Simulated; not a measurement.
All by the program, PBE, independent particles, with spin-orbit coupling, without spin polarisation; meshes and broadenings differ.

Task: Order these by static polarisability along x, highest first.
A. WSeS sheet (P3m1), 3.1 Å² an atom
B. Zn2SeS sheet (P4mm), 4.1 Å² an atom
C. WS2 sheet (P-6m2), 2.9 Å² an atom
D. Ga2SeS sheet (P3m1), 3.0 Å² an atom

Result: A (7.24 Å), C (6.66 Å), D (4.45 Å), B (2.57 Å).

For reference: WSeS sheet, least direct gap 1.43 eV, static polarisability 7.24 Å, strongest peak along the first axis at 3.92 eV; Ga2SeS sheet, least direct gap 1.95 eV, static polarisability 4.45 Å, strongest peak along the first axis at 5.03 eV; WS2 sheet, least direct gap 1.55 eV, static polarisability 6.66 Å, strongest peak along the first axis at 4.26 eV; Zn2SeS sheet, least direct gap 2.34 eV, static polarisability 2.57 Å, strongest peak along the first axis at 6.12 eV.

Note: cells built here by substitution need not match a known phase.

Measured cost of this study's runs, whether or not they are used above (cutoff 420 eV), on shared hosts:

| run | level | formula | atoms | k-mesh | dense mesh | hardware | wall time |
| --- | --- | --- | --- | --- | --- | --- | --- |
| cell relaxation | PBE | WSeS | 3 | 9×9×1 | – | 4 threads of Arm Neoverse V2 | 11 s |
| SCF and bands | PBE | WSeS | 3 | 9×9×1 | – | 4 threads of Arm Neoverse V2 | 7.5 s |
| SCF and optical response | PBE, spin-orbit | WSeS | 3 | 9×9×1 | 18×18×1 | 4 threads of Arm Neoverse V2 | 8.2 min |
| cell relaxation | PBE | Ga2SeS | 4 | 8×8×1 | – | 4 threads of Intel Xeon Platinum 8559C (Emerald Rapids) | 11 s |
| SCF and bands | PBE | Ga2SeS | 4 | 8×8×1 | – | 4 threads of Intel Xeon Platinum 8559C (Emerald Rapids) | 9 s |
| SCF and optical response | PBE, spin-orbit | Ga2SeS | 4 | 8×8×1 | 15×15×1 | 4 threads of Intel Xeon Platinum 8559C (Emerald Rapids) | 12 min |
| cell relaxation | PBE | WS2 | 3 | 10×10×1 | – | 4 threads of AMD EPYC 9R45 (Zen 5) | 3.1 s |
| SCF and bands | PBE | WS2 | 3 | 10×10×1 | – | 4 threads of AMD EPYC 9R45 (Zen 5) | 1 s |
| SCF and optical response | PBE, spin-orbit | WS2 | 3 | 10×10×1 | 18×18×1 | 4 threads of AMD EPYC 9R45 (Zen 5) | 44 s |
| cell relaxation | PBE | Zn2SeS | 4 | 7×7×1 | – | 4 threads of Intel Xeon Platinum 8488C (Sapphire Rapids) | 11 s |
| SCF and bands | PBE | Zn2SeS | 4 | 7×7×1 | – | 4 threads of Intel Xeon Platinum 8488C (Sapphire Rapids) | 9.9 s |
| SCF and optical response | PBE, spin-orbit | Zn2SeS | 4 | 7×7×1 | 12×12×1 | 4 threads of Intel Xeon Platinum 8488C (Sapphire Rapids) | 13 min |
